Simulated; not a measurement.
# The (211) face of bcc Ta (12-atom slab): surface electronic structure, part 3 of 3

Wanted: the bands by layer, the work function or ionisation potential, and valence spectra of the (211) face of bcc Ta (12-atom slab).

DFT, PBEsol, plane-wave PAW, default files, scalar-relativistic (the session's first sound run).

So far, work function, upper face (eV): step 3 (relaxing the atoms, PBEsol) 4.03; step 4 (layer-resolved bands, DOS and potential, PBEsol) 4.04; step 5 (with spin–orbit coupling, PBEsol spin-orbit) 4.06.

## Step 6: Before relaxation

This step: DFT, PBEsol, plane-wave PAW, default files, scalar-relativistic.

The unrelaxed cell shows how much of the result comes from relaxation.

Contents of input.yaml:

```yaml
crystal:
  lattice:
    - [5.4766761838, 0.0, 0.0]
    - [-6.970315143, 2.4391022067, 0.0]
    - [0.0, 0.0, 28.8309092157]
  atoms:
    - { symbol: Ta, position: [0.083333333, 0.083333333, 0.757205021] }
    - { symbol: Ta, position: [0.75, 0.25, 0.710440472] }
    - { symbol: Ta, position: [0.416666667, 0.416666667, 0.663675922] }
    - { symbol: Ta, position: [0.083333333, 0.583333333, 0.616911373] }
    - { symbol: Ta, position: [0.75, 0.75, 0.570146824] }
    - { symbol: Ta, position: [0.416666667, 0.916666667, 0.523382275] }
    - { symbol: Ta, position: [0.083333333, 0.083333333, 0.476617725] }
    - { symbol: Ta, position: [0.75, 0.25, 0.429853176] }
    - { symbol: Ta, position: [0.416666667, 0.416666667, 0.383088627] }
    - { symbol: Ta, position: [0.083333333, 0.583333333, 0.336324078] }
    - { symbol: Ta, position: [0.75, 0.75, 0.289559528] }
    - { symbol: Ta, position: [0.416666667, 0.916666667, 0.242794979] }
kpoints:
  mp_grid: { grid: [20, 20, 1] }
scf:
  occupations: { method: fermi_dirac, width: 0.05 }
  n_extra_bands: 14
hamiltonian:
  xc: pbesol
  pseudopotentials: { kind: paw }
output:
  forces: true
  write_potential: true
  volumetric_format: []
  dos:
    projected: true
    de: 0.05
    e_range: [-30, 12]
    method: { smearing: { sigma: 0.15, scheme: gaussian } }
  eigenstates:
    kpoints:
      - [0.5, 0.0, 0.0]
      - [0.45, 0.0, 0.0]
      - [0.4, 0.0, 0.0]
      - [0.35, 0.0, 0.0]
      - [0.3, 0.0, 0.0]
      - [0.25, 0.0, 0.0]
      # [... 28 more points ...]
      - [0.25, -0.25, 0.0]
      - [0.375, -0.375, 0.0]
    e_range: [-8.0, 4.0]
    unfold:
      supercell_matrix: [[1, 0, 0], [0, 1, 0], [0, 0, 1]]
      layers:
        axis: 3
        edges: [0.104055, 0.312942, 0.429852, 0.570148, 0.687057, 0.895944]
```

Launch:

```
$ dft run input.yaml --threads 4 --pin off --max-ram 14336MiB --backend cpu --events-out ev --progress --plain --runs-dir out
```

Wall time 1.9 min (4 threads of Arm Neoverse V2, shared host); peak memory 2.8 GiB.

Numbers from this step:

```
free energy                                    : -117672.6672 eV
energy at zero smearing                        : -117672.5950 eV
smearing term TS                               : 0.1443 eV
Fermi energy                                   : 8.831 eV
share of occupied states in no projected shell : 0.0171 of the occupied states in the window
DOS at the Fermi level                         : 17.38 states/eV/cell
work function, upper face                      : 3.794 eV
work function, lower face                      : 3.794 eV
```

A(k,E), total over k along the path and E. Zero: Fermi level.

Ten even steps from '_' (0.0 eV⁻¹) to '@' (13.0 eV⁻¹), each cell a mean:
```
....::::----::::..--==----::__--==--::::----::--::::..::....
......::::::::....::--..::::::..::::__..::--::--::....::::::
::::::::------------::::--::::----....--------::--------::::
--::--==++++==****++----==::::==--::--::::--======******==..
..::++++++####****%%%%**==++##%%%%++::--==++==**##****##%%**
--==**####@@@@##****%%**==##%%@@%%##--======**%%@@##**####@@
::==****@@####**####****++**####++####++++++****######++**%%
%%%%++%%@@%%++##%%##********%%******####**##%%%%**##%%%%%%##
##++++++::--==----==++++**++::==++****====****====----------
==--::==________..::======::____--====::::====....__________
====**++--::::------==****::__..======----++====------..____
******==++==----::--======..__==--==++####==--==--::----..__
**++------==--::::::..::::__..--::..--****--------::::::::__
----::::----::::......::----==--__..::--------....::..::==--
....::::::....::::..__::..++++......--____......__..::::==##
__________....______..____..::____..__________....______::::
__________..__........____::........______________........--
____________..______..______......______________..______....
______________..__..__________....________________..__....__
____________..____..________________________________________
______________....________________________________......____
______________....________________________________....______
```
Columns: k along the path (Å⁻¹) from 0 to 6.68 (not evenly spaced); rows upwards: E (eV) from -7.7 to 2.03.

Peaks of A(k,E) at the labelled points: for each region the eleven nearest the zero at most, each over 6 % of that point's highest, and the highest may be left out; weight and spread sum the levels within three half widths or 0.3 eV, so near peaks share levels. Peaks of the spectral function, the first 40 of 150 rows:

```tsv
point	weight on	E (eV)	A (1/eV)	weight near the peak	rms spread of levels (eV)
(½,0)	total	-1.5	16.5	9	0.141
(½,0)	total	-1.26	14.73	7	0.114
(½,0)	total	-0.78	5.14	1	0
(½,0)	total	-0.46	5.383	2	0.106
(½,0)	total	-0.24	5.981	3	0.143
(½,0)	total	-0.12	5.695	2	0.068
(½,0)	total	0.46	6.09	2	0.052
(½,0)	total	0.52	6.073	2	0.052
(½,0)	total	1.06	4.595	1	0
(½,0)	total	1.38	4.595	1	0
(½,0)	total	1.74	4.431	1	0
(½,0)	top	-1.82	1.445	1.134	0.177
(½,0)	top	-1.62	1.451	0.675	0.172
(½,0)	top	-1.24	4.589	1.353	0.065
(½,0)	top	-0.78	0.708	0.114	0
(½,0)	top	-0.46	0.832	0.32	0.105
(½,0)	top	-0.24	1.127	0.553	0.139
(½,0)	top	-0.12	1.243	0.411	0.068
(½,0)	top	0.52	1.62	0.526	0.051
(½,0)	top	1.06	1.629	0.375	0
(½,0)	top	1.38	0.957	0.195	0
(½,0)	top	1.74	1.006	0.223	0
(½,0)	middle	-2.32	1.246	0.429	0.173
(½,0)	middle	-2	1.234	0.41	0.107
(½,0)	middle	-1.8	1.424	1.022	0.204
(½,0)	middle	-1.48	6.607	2.162	0.08
(½,0)	middle	-0.78	1.828	0.396	0
(½,0)	middle	-0.46	1.686	0.529	0.101
(½,0)	middle	-0.24	1.208	0.714	0.148
(½,0)	middle	-0.14	1.107	0.371	0.068
(½,0)	middle	0.52	1.324	0.409	0.05
(½,0)	middle	1.38	1.127	0.262	0
(½,0)	middle	1.74	0.911	0.209	0
Γ	total	-1.36	14.64	7	0.148
Γ	total	-1.04	13.13	5	0.14
Γ	total	-0.86	8.779	6	0.174
Γ	total	-0.54	15.05	5	0.075
Γ	total	-0.12	6.853	3	0.124
Γ	total	0	7.598	5	0.159
Γ	total	0.28	14.67	6	0.127
```

* holds the states left over by the projection beside any projected weight of its own. Table of DOS by E, zero at the Fermi level; read off at these points; values in states/eV/cell:

```tsv
E (eV)	total	Ta 5d	Ta 6s	Ta 6p*
-8.50	0	0	0	0
-8.00	0.00383	0	0.00381	1.9e-5
-7.50	0.356	9.4e-4	0.352	0.00344
-7.00	0.776	0.00947	0.752	0.0142
-6.50	0.976	0.0307	0.920	0.0250
-6.00	1.36	0.0859	1.24	0.0412
-5.50	1.75	0.201	1.49	0.0580
-5.00	2.31	0.452	1.78	0.0765
-4.50	3.95	1.48	2.36	0.107
-4.28	6.37	3.34	2.89	0.133
-4.00	6.98	4.12	2.72	0.142
-3.50	8.59	6.09	2.33	0.172
-3.00	11.8	9.67	1.90	0.245
-2.88	12.3	10.3	1.76	0.266
-2.50	8.52	7.33	1.00	0.192
-2.00	5.88	5.32	0.412	0.145
-1.50	22.3	21.3	0.429	0.544
-1.38	23.4	22.4	0.424	0.585
-1.00	16.9	15.8	0.570	0.535
-0.50	19.1	16.8	1.29	0.952
-0.38	19.9	17.3	1.61	1.06
-0.28	19.5	16.7	1.70	1.07
0.00	17.3	14.8	1.47	1.08
0.42	13.4	11.1	1.13	1.17
0.50	11.9	9.74	1.05	1.16
1.00	7.27	5.47	0.734	1.07
1.50	6.13	5.12	0.314	0.702
```

The planar mean, electrostatic potential oscillates, so the rows of the table below give means over windows of 1 Å about each position, cut where the curve ends. Its maxima inside the range that stand out by 2 % of the span (Å: eV): 7.6: -9.08, 9.1: -8.98, 10.4: -8.92, 11.7: -8.87, 13.1: -8.88, 14.4: -8.86, 15.7: -8.88, 17.2: -8.87, 18.5: -8.92, 19.7: -8.98, 21.2: -9.08. Its minima: 7.1: -10.9, 8.4: -11.1, 9.7: -11.1, 11.1: -11.0, 12.4: -11.1, 13.7: -11.1, 15.1: -11.1, 16.4: -11.1, 17.7: -11.0, 19.2: -11.1, 20.5: -11.1, 21.8: -10.9.

From the Fermi level. Table of planar mean, electrostatic potential by z; means over each step:

z (Å), planar mean, electrostatic potential (eV) and a bar from the least value:
```
        0        3.8 ##############################
        1        3.8 ##############################
        2        3.8 ##############################
        3        3.8 ##############################
        4        3.7 ##############################
        5        3.3 #############################
        6       -0.4 #####################
        7       -9.5 ##
        8      -10.0 #
        9       -9.7 #
       10      -10.1 
       11      -10.2 
       12       -9.8 #
       13       -9.6 #
       14      -10.0 
       15      -10.2 
       16       -9.8 #
       17       -9.6 #
       18      -10.1 
       19      -10.3 
       20       -9.8 #
       21       -9.8 #
       22       -8.6 ####
       23        0.9 ########################
       24        3.5 #############################
       25        3.8 ##############################
       26        3.8 ##############################
       27        3.8 ##############################
       28        3.8 ##############################
```

Side by side:

```tsv
quantity	this run	base run	difference
work function, upper face (eV)	3.794	4.0371	-0.243
work function, lower face (eV)	3.794	4.0371	-0.243
DOS at the Fermi level (states/eV/cell)	17.377	16.837	0.540
```

One result that differs is the work function, upper face, 3.79 eV against 4.04 eV.

## Step 7: What came out

```yaml
work_function: 4.04 eV
ta_5d_centre_of_the_filled_part_above_minus_10_ev_from_the_plotted_curve_middle: -1.78 eV
ta_5d_centre_of_the_filled_part_above_minus_10_ev_from_the_plotted_curve_layer_1: -1.58 eV
ta_5d_centre_of_the_filled_part_above_minus_10_ev_from_the_plotted_curve_layer_3: -1.99 eV
```

What this shows: The Fermi level of the (211) face of bcc Ta (12-atom slab) lies 4.04 eV below the vacuum. Only the strongest levels a point were stored, too few to count surface states. At 21.2 eV the valence spectrum has its highest listed peaks within 9.25 eV at 0.3 eV (Ta 5d), 0.8 eV (Ta 5d), 1.4 eV (Ta 5d) and 3.0 eV (Ta 5d). At 1486.7 eV the valence spectrum has its highest listed peaks within 9.25 eV at 0.3 eV (Ta 5d), 0.8 eV (Ta 5d), 1.4 eV (Ta 5d) and 3.0 eV (Ta 5d). The shell named is the one with most of the intensity, cross sections included, not always the one with most states there. With spin-orbit coupling on, the work function moves from 4.04 to 4.06 eV. With the starting positions, the work function moves from 4.04 to 3.79 eV.

[Logs are printed without paths, hosts, clocks, repeated set-up lines and the standing remarks that a program may print on its own settings, such as how far it seeks lower states.]

[Hosts, paths, dates, database ids (printed as entryN), source tags and the programs' standing remarks are cut or masked in the printed files.]

[Maps of the electrostatic potential energy from the program leave out the sawtooth potential of an applied field or a dipole correction, so their vacuum need not be flat; work functions include it.]
